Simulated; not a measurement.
# Magnetic state of EuSi from several starts

Does EuSi prefer parallel or opposed moments?

Program: an electronic-structure code. Level of theory: PBEsol with U = 6 eV on Eu f; plane-wave spin-polarised DFT, collinear, default PAW files, self-consistent single point. Results are calculated unless marked as measured.

In doubt: couplings from runs with rigid moments are approximate, which bears on exchange couplings and what follows from them.

## Step 1: Set-up

Symmetry: Cmcm, No. 63, orthorhombic system. The conventional cell has a = 4.604 Å, b = 11.093 Å, c = 3.947 Å, α = 90.00°, β = 90.00°, γ = 90.00°. Eu has 7 Si at 3.15 to 3.25 Å nearest. Nearest to Si lie 2 Si at 2.45 Å and 7 Eu at 3.15 to 3.25 Å. Farther neighbours are not listed.

## Step 2: Run 1 (ferro ++)

The first start has every moment pointing the same way.

File input.yaml:

```yaml
crystal:
  lattice:
    - [2.3018191081, -5.5467029939, 0.0]
    - [2.3018191081, 5.5467029939, 0.0]
    - [0.0, 0.0, 3.94654927]
  atoms:
    - { symbol: Eu, position: [0.14181147, 0.85818853, 0.25], spin: 7.0 }
    - { symbol: Eu, position: [0.85818853, 0.14181147, 0.75], spin: 7.0 }
    - { symbol: Si, position: [0.43492788, 0.56507212, 0.25] }
    - { symbol: Si, position: [0.56507212, 0.43492788, 0.75] }
magnetization:
  spin_polarized: true
kpoints:
  mp_grid: { grid: [8, 8, 8] }
hamiltonian:
  xc: pbesol
  hubbard: { sites: [{ species: Eu, l: f, u_eff: 6.0 }] }
scf:
  occupations: { method: fermi_dirac, width: 0.1 }
checkpoint:
  write: ground.run
  compress: false
  write_wavefunctions: false
  write_every: 100000
```

Run with:

```
$ dft run input.yaml --threads 2 --pin off --max-ram 5120MiB --backend cpu --events-out ev --progress --plain --runs-dir out
```

Numbers of over 12 decimals in the logs are rounded to 6 here.

Log:

```text
Eu: projections on atomic orbitals take those of the free atom [Kr 4d10] 4f7 5s2 5p6 5d0 6s2, of charge +0.00 (hamiltonian.pseudopotentials.projection_atoms); the dataset's partial waves leave at most 1.0e-3 of an orbital's norm unspanned inside its sphere
Si: projections on atomic orbitals take those of the free atom [Ne] 3s2 3p2, of charge +0.00 (hamiltonian.pseudopotentials.projection_atoms); the dataset's partial waves leave at most 6.1e-8 of an orbital's norm unspanned inside its sphere
Engine: dft, aarch64-unknown-linux-gnu
Pseudopotentials: kind: paw
Pseudopotential: Eu, paw, valence charge 17, recommended cutoff 420 eV (normal), Eu.paw
Pseudopotential: Si, paw, valence charge 4, recommended cutoff 420 eV (normal), Si.paw
Functional definition: PBEsol
  exchange = pbesol_x
  correlation = pbesol_c
Crystal: 4 atoms, lattice volume = 100.775 Å³
Basis set: ecut = 420 eV, 1945 PW (Γ)
Bands: 37, of which v1, the nominal top of the filled ones, is band 21 counted from 1 (20 counted from 0)
Symmetry: 8 space group operations
Space group: Cmcm (ITA 63), of the structure as read, at distance tolerance 4.7e-5 Å
Magnetic group: BNS 63.457 (UNI 555), of the structure as read, at distance tolerance 4.7e-5 Å
k-points: 105 of 512
Non-local potential: Eu, projectors of the file, l = 0: 3, l = 1: 2, l = 2: 2, l = 3: 3
Non-local potential: Si, projectors of the file, l = 0: 2, l = 1: 2, l = 2: 2
PAW form: soft (Blöchl's): semilocal exchange-correlation on the pseudo side does not see the compensation charge
PAW frozen core: Eu, regenerated for the run's functional, and the local potential with it (the file was generated under x = pbe(κ = 0.804, μ = 0.219515), c = pbe(β = 0.066725))
PAW frozen core: Si, regenerated for the run's functional, and the local potential with it (the file was generated under x = pbe(κ = 0.804, μ = 0.219515), c = pbe(β = 0.066725))
PAW one-centre angular grid: Eu, 590 points (default); XC on 64 Gauss nodes
PAW one-centre angular grid: Si, 110 points (default); XC on 64 Gauss nodes
Initial density: superposition of atomic densities (chi_scale 0.1, normalization cell)
Initial wavefunctions: pseudopotential atomic-orbital guess
Functional: x = pbesol(κ = 0.804, μ = 0.123457), c = pbesol(β = 0.046)
SCF iter   1: F=—  HF=-18570.729869 eV  |F-HF|=—  |Δ(HF+E_count)|=         —  Δρ=4.86e-2 (↑4.86e-2 ↓3.24e-2)  dr2=2.77e0  dr2_m=9.01e-1  M=14.053 μB ∫|m|=14.120 μB  β_m=0.30  ethr=3.10e-3  ⟨swp⟩=5.9  Hψ=36897  notcnv=0  defer=315
preconditioner: auto → Kerker (q_TF=auto, 2.358 Å⁻¹)  [metal: Δε(μ)=0.028 eV  Ē_g=13.421 eV  σ=0.100 eV  W_gap=0.07  n_scr=26 (ndim 8)  ℏωp=22.8 eV  f_vac=0.000  D(μ)=1.58/eV (n_scr^D=8)]
spin=Collinear: Kerker preconditioning applied to the charge; magnetization (m = ρ↑ − ρ↓) channel mixes plain (no charge-response kernel on spin).
SCF iter   2: F=—  HF=-18572.306126 eV  |F-HF|=—  |Δ(HF+E_count)|=    1.58e0  Δρ=2.38e-2 (↑2.38e-2 ↓2.24e-2)  dr2=8.58e-1  dr2_m=3.65e-1  M=14.013 μB ∫|m|=14.081 μB  β_m=0.41  ethr=3.10e-3  ⟨swp⟩=3.7  Hψ=17060  notcnv=0  defer=1
SCF iter   3: F=—  HF=-18572.730941 eV  |F-HF|=—  |Δ(HF+E_count)|=   4.25e-1  Δρ=2.83e-2 (↑2.83e-2 ↓1.18e-2)  dr2=1.07e0  dr2_m=1.95e-1  M=14.243 μB ∫|m|=14.356 μB  β_m=0.46  ethr=2.04e-3  ⟨swp⟩=2.1  Hψ=11967  notcnv=0  defer=2
SCF iter   4: F=—  HF=-18573.675017 eV  |F-HF|=—  |Δ(HF+E_count)|=   9.44e-1  Δρ=1.31e-2 (↑1.31e-2 ↓3.63e-3)  dr2=2.78e-1  dr2_m=3.80e-2  M=14.364 μB ∫|m|=14.522 μB  β_m=0.73  ethr=2.04e-3  ⟨swp⟩=3.6  Hψ=21590  notcnv=0  defer=1
SCF iter   5: F=—  HF=-18573.762241 eV  |F-HF|=—  |Δ(HF+E_count)|=   8.72e-2  Δρ=3.66e-3 (↑3.66e-3 ↓1.51e-3)  dr2=3.52e-2  dr2_m=2.26e-3  M=14.381 μB ∫|m|=14.557 μB  β_m=0.87  ethr=6.61e-4  ⟨swp⟩=4.6  Hψ=19692  notcnv=0  defer=5
SCF iter   6: F=—  HF=-18573.773841 eV  |F-HF|=—  |Δ(HF+E_count)|=   1.16e-2  Δρ=2.12e-3 (↑2.12e-3 ↓4.46e-4)  dr2=4.34e-3  dr2_m=8.21e-4  M=14.390 μB ∫|m|=14.564 μB  β_m=0.93  ethr=8.38e-5  ⟨swp⟩=3.4  Hψ=17764  notcnv=0  defer=1
SCF iter   7: F=—  HF=-18573.774350 eV  |F-HF|=—  |Δ(HF+E_count)|=   5.09e-4  Δρ=2.03e-3 (↑2.03e-3 ↓1.45e-4)  dr2=3.76e-3  dr2_m=9.52e-4  M=14.393 μB ∫|m|=14.570 μB  β_m=0.88  ethr=1.03e-5  ⟨swp⟩=2.4  Hψ=12627  notcnv=0
SCF iter   8: F=—  HF=-18573.775906 eV  |F-HF|=—  |Δ(HF+E_count)|=   1.56e-3  Δρ=1.16e-3 (↑1.16e-3 ↓5.81e-5)  dr2=1.28e-3  dr2_m=3.11e-4  M=14.398 μB ∫|m|=14.575 μB  β_m=0.73  ethr=8.96e-6  ⟨swp⟩=2.7  Hψ=11744  notcnv=0
SCF iter   9: F=—  HF=-18573.776945 eV  |F-HF|=—  |Δ(HF+E_count)|=   1.04e-3  Δρ=2.96e-4 (↑2.96e-4 ↓3.58e-5)  dr2=9.48e-5  dr2_m=1.89e-5  M=14.400 μB ∫|m|=14.578 μB  β_m=0.86  ethr=3.04e-6  ⟨swp⟩=2.2  Hψ=14337  notcnv=0
SCF iter  10: F=—  HF=-18573.777023 eV  |F-HF|=—  |Δ(HF+E_count)|=   7.77e-5  Δρ=5.54e-5 (↑5.54e-5 ↓1.40e-5)  dr2=2.60e-6  dr2_m=7.81e-7  M=14.402 μB ∫|m|=14.581 μB  β_m=0.93  ethr=2.26e-7  ⟨swp⟩=2.0  Hψ=12279  notcnv=0
Initial density: handed on by an earlier stage of this run
iter 1 solved again at ethr=1.25e-8 eV; its pass at ethr=2.38e-6 eV (dr2=5.26e-6 eV) is discarded
SCF iter   1: F=—  HF=-18573.777074 eV  |F-HF|=—  |Δ(HF+E_count)|=         —  Δρ=1.29e-4 (↑1.29e-4 ↓1.41e-5)  dr2=1.72e-5  dr2_m=3.66e-6  M=14.401 μB ∫|m|=14.579 μB  ethr=1.25e-8  ⟨swp⟩=2.6  Hψ=67657  notcnv=0
iteration 1: the SCF starts in the orbital order of the open f shells that the search before it chose, by its bands or by converging an SCF in each of two, with that order's moments; no other order was found more than 0.2 meV higher (one found slightly lower counts as degenerate)
preconditioner: auto → Kerker (q_TF=auto, 2.358 Å⁻¹)  [metal: Δε(μ)=0.013 eV  Ē_g=13.025 eV  σ=0.100 eV  W_gap=0.03  n_scr=26 (ndim 8)  ℏωp=22.8 eV  f_vac=0.000  D(μ)=1.68/eV (n_scr^D=8)]
spin=Collinear: Kerker preconditioning applied to the charge; magnetization (m = ρ↑ − ρ↓) channel mixes plain (no charge-response kernel on spin).
SCF iter   2: F=—  HF=-18573.777101 eV  |F-HF|=—  |Δ(HF+E_count)|=   2.72e-5  Δρ=2.36e-4 (↑2.36e-4 ↓4.72e-5)  dr2=8.10e-5  dr2_m=9.54e-6  M=14.402 μB ∫|m|=14.581 μB  β_m=0.30  ethr=1.25e-8  ⟨swp⟩=3.3  Hψ=14889  notcnv=0
SCF iter   3: F=—  HF=-18573.777076 eV  |F-HF|=—  |Δ(HF+E_count)|=   2.48e-5  Δρ=4.57e-5 (↑4.57e-5 ↓2.93e-5)  dr2=1.02e-5  dr2_m=9.47e-8  M=14.401 μB ∫|m|=14.580 μB  β_m=0.33  ethr=1.25e-8  ⟨swp⟩=2.0  Hψ=12224  notcnv=0
SCF iter   4: F=—  HF=-18573.777074 eV  |F-HF|=—  |Δ(HF+E_count)|=   1.93e-6  Δρ=1.91e-5 (↑1.36e-5 ↓1.91e-5)  dr2=2.47e-6  dr2_m=6.64e-8  M=14.401 μB ∫|m|=14.580 μB  β_m=0.66  ethr=1.25e-8  ⟨swp⟩=2.0  Hψ=10706  notcnv=0
SCF iter   5: F=-18573.777073 eV  HF=-18573.777073 eV  |F-HF|=7.61e-9  |Δ(HF+E_count)|=   7.32e-7  Δρ=9.00e-6 (↑9.00e-6 ↓3.29e-6)  dr2=7.56e-8  dr2_m=1.84e-8  M=14.401 μB ∫|m|=14.580 μB  ethr=2.38e-10  ⟨swp⟩=5.1  Hψ=33686  notcnv=0
SCF 1 converged in 5 iterations: F = -18573.777073 eV  dr2 = 7.56e-8
  greatest PAW one-centre occupation: 1.001 electrons in one spin orbital (limit 2), on the Eu atom at site 1 (counted from 0), in its partial waves of l = 0
SCF converged after 15 iterations (10 of them in the search for the orbital order of the open f shells)
Magnetization: 14.4013 μB (28.2006 up, 13.7994 down)
Absolute magnetization: 14.5802 μB (∫|ρ↑−ρ↓|, with the PAW one-centre terms)
Spin contamination: 0.0405 ħ² per cell (⟨S²⟩ above its minimum at these occupations)
Per-site moments (μB) at R_I (Å): [(6.925189, 1.299008), (6.925189, 1.299008), (-0.035812, 1.008578), (-0.035812, 1.008578)]
Free energy (F): -18573.777073 eV
Harris-Foulkes:  -18573.777073 eV  (|F-HF|=7.61e-9)
Internal energy: -18573.721161 eV  (E = F + TS)
E sigma→0 (E₀):  -18573.749117 eV
Entropy (-TS):   -0.055912 eV (-13.978 meV/atom)
Fermi energy:    10.119706 eV
--- Per-component energies (eV) ---
  E_band       = -15.056447
  E_kinetic    = 785.858953
  E_local      = -4242.847037  (includes V_loc(G=0)·N_el)
  E_nonlocal   = 1011.215021
  E_hartree    = 1715.051358
  E_xc         = -461.574820
  E_vxc        = -498.917390  (∫ρ·V_xc dr)
  E_hubbard    = 0.366110  (on-site DFT+U / exact-exchange correction)
  E_vhub       = -41.008961  (the Hubbard potential's part of the band-sum identity)
  E_paw        = -13577.067892  (= ΣΔE_a)
  E_vpaw       = -459.467523  (= ΣTr[D̂ρ^β])
  E_aug_tail   = 0.000012  (compensation charges beyond the density's cutoff)
  E_ewald      = -3805.959649
  E_core_change = 1.236784  (= ΣΔE_core)
  E_smearing   = -0.055912  (= −TS)
  E_closure    = -0.000000  (closes the sum)
  Σ components = -18573.777073   (vs F -18573.777073, Δ=0.00e0)
--- Band table (eV; the first three rows and the last of 210) ---
  k-point 0 ↑: bands = [... 17 lower, 8.1779, 8.2274, 8.2448, 8.2476, 8.2768, 8.2801, 8.3590, 8.5341, ... 12 higher]
  k-point 1 ↑: bands = [... 17 lower, 8.1824, 8.2156, 8.2458, 8.2645, 8.2929, 8.2998, 8.3337, 8.4040, ... 12 higher]
  k-point 2 ↑: bands = [... 17 lower, 8.1848, 8.2143, 8.2561, 8.2783, 8.2804, 8.3145, 8.3195, 8.3198, ... 12 higher]
  k-point 104 ↓: bands = [... 17 lower, 12.7111, 12.8109, 12.8109, 16.0115, 16.0115, 17.1005, 17.1005, 18.6928, ... 12 higher]
Occupation matrices written to <dir>
```

It took 77 s on 2 threads of Arm Neoverse V1, shared host; peak memory 0.88 GiB; 2.3 min of CPU time.

Reading the cycles: dr2 is the Hartree energy of the density residual (eV), the measure of convergence; HF is the Harris–Foulkes estimate of the energy, which meets the free energy F at convergence.

Site moment by atom:

| atom | site moment (μB) |
| --- | --- |
| Eu1 | 6.93 |
| Eu2 | 6.93 |
| Si3 | -0.04 |
| Si4 | -0.04 |

The run ends ferromagnetic, with moments up to 6.93 μB.

## Step 3: Start 2: antiferro +−

Opposed moments come next; the k mesh has the same density, so that energies compare.

Changes to input.yaml since step 2:

```diff
@@ -7,3 +7,3 @@
     - { symbol: Eu, position: [0.14181147, 0.85818853, 0.25], spin: 7.0 }
-    - { symbol: Eu, position: [0.85818853, 0.14181147, 0.75], spin: 7.0 }
+    - { symbol: Eu, position: [0.85818853, 0.14181147, 0.75], spin: -7.0 }
     - { symbol: Si, position: [0.43492788, 0.56507212, 0.25] }
```

Log:

```text
[...]
Crystal: 4 atoms, lattice volume = 100.775 Å³
Basis set: ecut = 420 eV, 1945 PW (Γ)
Bands: 37, of which v1, the nominal top of the filled ones, is band 21 counted from 1 (20 counted from 0)
Symmetry: 4 space group operations
[...]
k-points: 105 of 512 (time reversal used)
[...]
Starting magnetic order: antiferromagnet; an inversion exchanges its spin sublattices: spin-degenerate at every k-point
[...]
SCF iter   1: F=—  HF=-18570.707507 eV  |F-HF|=—  |Δ(HF+E_count)|=         —  Δρ=4.13e-2 (↑4.13e-2 ↓4.13e-2)  dr2=2.77e0  dr2_m=9.01e-1  M=-0.000 μB ∫|m|=13.877 μB  β_m=0.30  ethr=3.10e-3  ⟨swp⟩=5.8  Hψ=38317  notcnv=0  defer=106
[...]
SCF iter   8: F=-18573.732126 eV  HF=-18573.732126 eV  |F-HF|=2.01e-8  |Δ(HF+E_count)|=   2.25e-8  Δρ=3.25e-6 (↑1.89e-6 ↓3.25e-6)  dr2=2.41e-8  dr2_m=2.72e-9  M=-0.000 μB ∫|m|=14.244 μB  ethr=2.00e-10  ⟨swp⟩=3.8  Hψ=17179  notcnv=0
SCF 1 converged in 8 iterations: F = -18573.732126 eV  dr2 = 2.41e-8
[...]
SCF converged after 16 iterations (8 of them in the search for the orbital order of the open f shells)
Magnetization: -0.0000 μB (21.0000 up, 21.0000 down)
Absolute magnetization: 14.2446 μB (∫|ρ↑−ρ↓|, with the PAW one-centre terms)
[...]
Per-site moments (μB) at R_I (Å): [(6.898188, 1.299008), (-6.898207, 1.299008), (0.0080533, 1.008578), (-0.008051, 1.008578)]
Free energy (F): -18573.732126 eV
[...]
Internal energy: -18573.676416 eV  (E = F + TS)
E sigma→0 (E₀):  -18573.704271 eV
Entropy (-TS):   -0.055710 eV (-13.927 meV/atom)
Fermi energy:    10.185898 eV
[...]
--- Band table (eV; the first three rows and the last of 210) ---
  k-point 0 ↑: bands = [... 17 lower, 8.4554, 8.5560, 8.8831, 9.5845, 11.3989, 11.7620, 13.0699, 13.2347, ... 12 higher]
  k-point 1 ↑: bands = [... 17 lower, 8.4095, 8.5237, 8.5510, 10.4564, 11.0937, 11.3114, 12.7104, 12.9783, ... 12 higher]
  k-point 2 ↑: bands = [... 17 lower, 8.3097, 8.5377, 8.7844, 10.0929, 10.5183, 11.1654, 12.5637, 12.6311, ... 12 higher]
  k-point 104 ↓: bands = [... 17 lower, 8.3675, 8.3971, 9.1363, 9.3769, 11.0321, 11.3253, 12.2453, 12.3478, ... 12 higher]
Occupation matrices written to <dir>
```

It took 1.9 min on 2 threads; peak memory 0.99 GiB.

Site moment by atom:

| atom | site moment (μB) |
| --- | --- |
| Eu1 | 6.90 |
| Eu2 | -6.90 |
| Si3 | 0.01 |
| Si4 | -0.01 |

The run ends antiferromagnetic, with moments up to 6.90 μB, 11.2 meV an atom above the first run in free energy.

## Step 4: Run 3 (antiferro q=(0,1/2,1/2) +−+−)

Wavevectors q are in fractions of the reciprocal vectors of the first cell as typed.

The cell is doubled to 8 atoms to hold this order.

input.yaml, the sections that differ from step 3:

```yaml
crystal:
  lattice:
    - [2.3018191081, -5.5467029939, 0.0]
    - [4.6036382162, 11.0934059878, 0.0]
    - [2.3018191081, 5.5467029939, 3.94654927]
  atoms:
    - { symbol: Eu, position: [0.14181147, 0.304094265, 0.25], spin: 7.0 }
    - { symbol: Eu, position: [0.14181147, 0.804094265, 0.25], spin: -7.0 }
    - { symbol: Eu, position: [0.85818853, 0.695905735, 0.75], spin: 7.0 }
    - { symbol: Eu, position: [0.85818853, 0.195905735, 0.75], spin: -7.0 }
    - { symbol: Si, position: [0.43492788, 0.15753606, 0.25] }
    - { symbol: Si, position: [0.43492788, 0.65753606, 0.25] }
    - { symbol: Si, position: [0.56507212, 0.84246394, 0.75] }
    - { symbol: Si, position: [0.56507212, 0.34246394, 0.75] }
kpoints:
  mp_grid: { grid: [8, 4, 8] }
# magnetization, hamiltonian, scf, checkpoint: as in step 3
```

Log:

```text
basis.fft_grid_basis auto: the FFT boxes are laid along the combinations [[1, 0, 0], [1, 1, -1], [1, 0, 1]] of the cell's own vectors, 6.005, 6.064 and 6.064 Å long. The dense box has 45×45×45 points. Along the cell's own vectors, as sized, it would have 45×81×50, 2.00 times as many. basis.fft_grid_basis: typed keeps the cell's own vectors: state it where this run's energies or levels are differenced outside the engine with another run's, or held beside a run that keeps those vectors.
[...]
Mixer restart at iter 2: flushing history
SCF iter   3: F=—  HF=-37147.467269 eV  |F-HF|=—  |Δ(HF+E_count)|=   3.59e-6  Δρ=2.22e-5 (↑2.22e-5 ↓2.13e-5)  dr2=1.60e-5  dr2_m=8.58e-8  M=-0.000 μB ∫|m|=28.549 μB  β_m=0.49  ethr=1.17e-8  ⟨swp⟩=1.6  Hψ=20401  notcnv=0
SCF iter   4: F=—  HF=-37147.467265 eV  |F-HF|=—  |Δ(HF+E_count)|=   3.19e-6  Δρ=7.61e-6 (↑7.61e-6 ↓7.19e-6)  dr2=2.30e-6  dr2_m=8.62e-9  M=-0.000 μB ∫|m|=28.548 μB  β_m=0.51  ethr=1.17e-8  ⟨swp⟩=2.3  Hψ=28763  notcnv=0
Error: SIGTERM received: cancelled by the caller after 4 completed SCF iterations
```

It took 6.2 min on 2 threads; peak memory 2.8 GiB.

The run was cut off at its time limit.

The program's message: “Error: SIGTERM received: cancelled by the caller after 4 completed SCF iterations”

## Step 5: Run 4 (antiferro q=(0,0,1/2) +−+−)

The density is converged from the given moments; the state reached depends on that start.

The cell is doubled to 8 atoms to hold this order.

input.yaml, the sections that differ from step 4:

```yaml
crystal:
  lattice:
    - [2.3018191081, -5.5467029939, 0.0]
    - [2.3018191081, 5.5467029939, 0.0]
    - [0.0, 0.0, 7.89309854]
  atoms:
    - { symbol: Eu, position: [0.14181147, 0.85818853, 0.125], spin: 7.0 }
    - { symbol: Eu, position: [0.14181147, 0.85818853, 0.625], spin: -7.0 }
    - { symbol: Eu, position: [0.85818853, 0.14181147, 0.375], spin: 7.0 }
    - { symbol: Eu, position: [0.85818853, 0.14181147, 0.875], spin: -7.0 }
    - { symbol: Si, position: [0.43492788, 0.56507212, 0.125] }
    - { symbol: Si, position: [0.43492788, 0.56507212, 0.625] }
    - { symbol: Si, position: [0.56507212, 0.43492788, 0.375] }
    - { symbol: Si, position: [0.56507212, 0.43492788, 0.875] }
kpoints:
  mp_grid: { grid: [8, 8, 4] }
# magnetization, hamiltonian, scf, checkpoint: as in step 4
```

Log:

```text
[...]
Crystal: 8 atoms, lattice volume = 201.550 Å³
Basis set: ecut = 420 eV, 3931 PW (Γ)
Bands: 70, of which v1, the nominal top of the filled ones, is band 42 counted from 1 (41 counted from 0)
[... 1 set-up line as in the run before ...]
[...]
k-points: 78 of 256
[...]
k-point 1 ↑: bands = [... 38 lower, 8.5843, 8.9386, 9.2840, 9.7972, 10.4707, 10.7362, 11.0952, 11.3493, ... 24 higher]
  k-point 2 ↑: bands = [... 38 lower, 8.7844, 8.8358, 10.0356, 10.1543, 10.3787, 10.5954, 11.1850, 11.1938, ... 24 higher]
  k-point 77 ↓: bands = [... 38 lower, 9.1044, 9.1503, 10.1524, 10.2674, 10.4652, 10.6760, 11.8368, 12.0700, ... 24 higher]
Occupation matrices written to <dir>
[key lines of the parts left out:]
SCF converged after 16 iterations (9 of them in the search for the orbital order of the open f shells)
Magnetization: 0.0000 μB (42.0000 up, 42.0000 down)
Free energy (F): -37147.486534 eV
Fermi energy:    10.178731 eV
```

Run time: 5.1 min. Hardware: 2 threads; peak memory 1.9 GiB; 10 min of CPU time.

The run ends antiferromagnetic, with moments up to 6.91 μB, 8.45 meV an atom above the first run in free energy.

## Step 6: Energies of the orders

Lowest of the starts tried; no proof of the ground state. Ranking, by row:

| typed order | final state | order kept | energy over the lowest (meV an atom) | energy (meV a magnetic atom) | largest moment (μB) | net moment (μB a cell) | atoms |
| --- | --- | --- | --- | --- | --- | --- | --- |
| ferro ++ | ferromagnetic | yes | 0 | 0 | 6.925 | 14.4 | 4 |
| antiferro q=(0,0,1/2) +-+- | antiferromagnetic | yes | 8.452 | 16.9 | 6.908 | 0 | 8 |
| antiferro +- | antiferromagnetic | yes | 11.24 | 22.47 | 6.898 | 0 | 4 |

## Step 7: Do the couplings give these energies?

Couplings from a run on the lowest state (rigid moments), the nearest shells, then any above a tenth of the largest J:

| pair | distance (Å) | mean J (meV) | range within the shell (meV) |
| --- | --- | --- | --- |
| Eu–Eu | 3.71 | 1.34 | 0 |
| Eu–Eu | 3.87 | 3.87 | 0 |
| Eu–Eu | 3.95 | 2.23 | 0 |
| Eu–Eu | 4.60 | 1.01 | 0 |
| Eu–Eu | 5.91 | -0.406 | 0 |
| Eu–Eu | 6.01 | 0.139 | 0 |
| Eu–Eu | 6.06 | 0.0981 | 0 |
| Eu–Eu | 6.70 | 0.167 | 0 |

With E = −Σ J e·e over ordered pairs, summed pair by pair out to 11.86 Å, the orders cost (meV a magnetic atom):

| typed order | self-consistent | from the couplings |
| --- | --- | --- |
| ferro ++ | 0.0 | 0.0 |
| antiferro q=(0,0,1/2) +-+- | 16.9 | 27.5 |
| antiferro +- | 22.5 | 34.9 |

## Step 8: Outcome

```
lowest state found                : ferromagnetic (typed ferro ++)
largest site moment in that state : 6.93 μB
net moment a cell in that state   : 14.4 μB
next state                        : antiferromagnetic, 16.9 meV a magnetic atom higher
```

**Reading.** Of the runs that finished, the ferromagnetic state from the start «ferro ++» lies lowest, with moments up to 6.93 μB, 17 meV a magnetic atom below the next, an antiferromagnetic state. The moments on Eu change by no more than 1 % between the orders, so they keep their size. The couplings rank the orders as the self-consistent runs do; the largest miss is 12.4 meV, on an order at 22.5 meV. Not in the ranking, since the run did not finish: «antiferro q=(0,1/2,1/2) +−+−».

**Limits.** Only free energies at a smearing of 0.1 eV are compared; with states at the Fermi level the differences shift at zero width. Only 3 distinct end states were reached, which is no proof of the ground state: further patterns and wavevectors are not in the ranking. The cell is a computed entry of a database, at its computed volume; whether it is the phase that this substance takes at low temperature was not checked, so the results belong to this structure alone. The 4f shell is half filled, so it carries no orbital moment to first order.

[Logs and program files are shortened in this print: banners, set-up blocks, solver, clock and traceback lines can be left out without a mark of their own.]

[Logs are printed without paths, hosts, clocks, repeated set-up lines and the standing remarks that a program may print on its own settings, such as how far it seeks lower states.]

[Hosts, paths, dates, database ids (printed as entryN), source tags and the programs' standing remarks are cut or masked in the printed files.]

[Where a cell is said to come from a database of computed structures, the database is the Materials Project.]
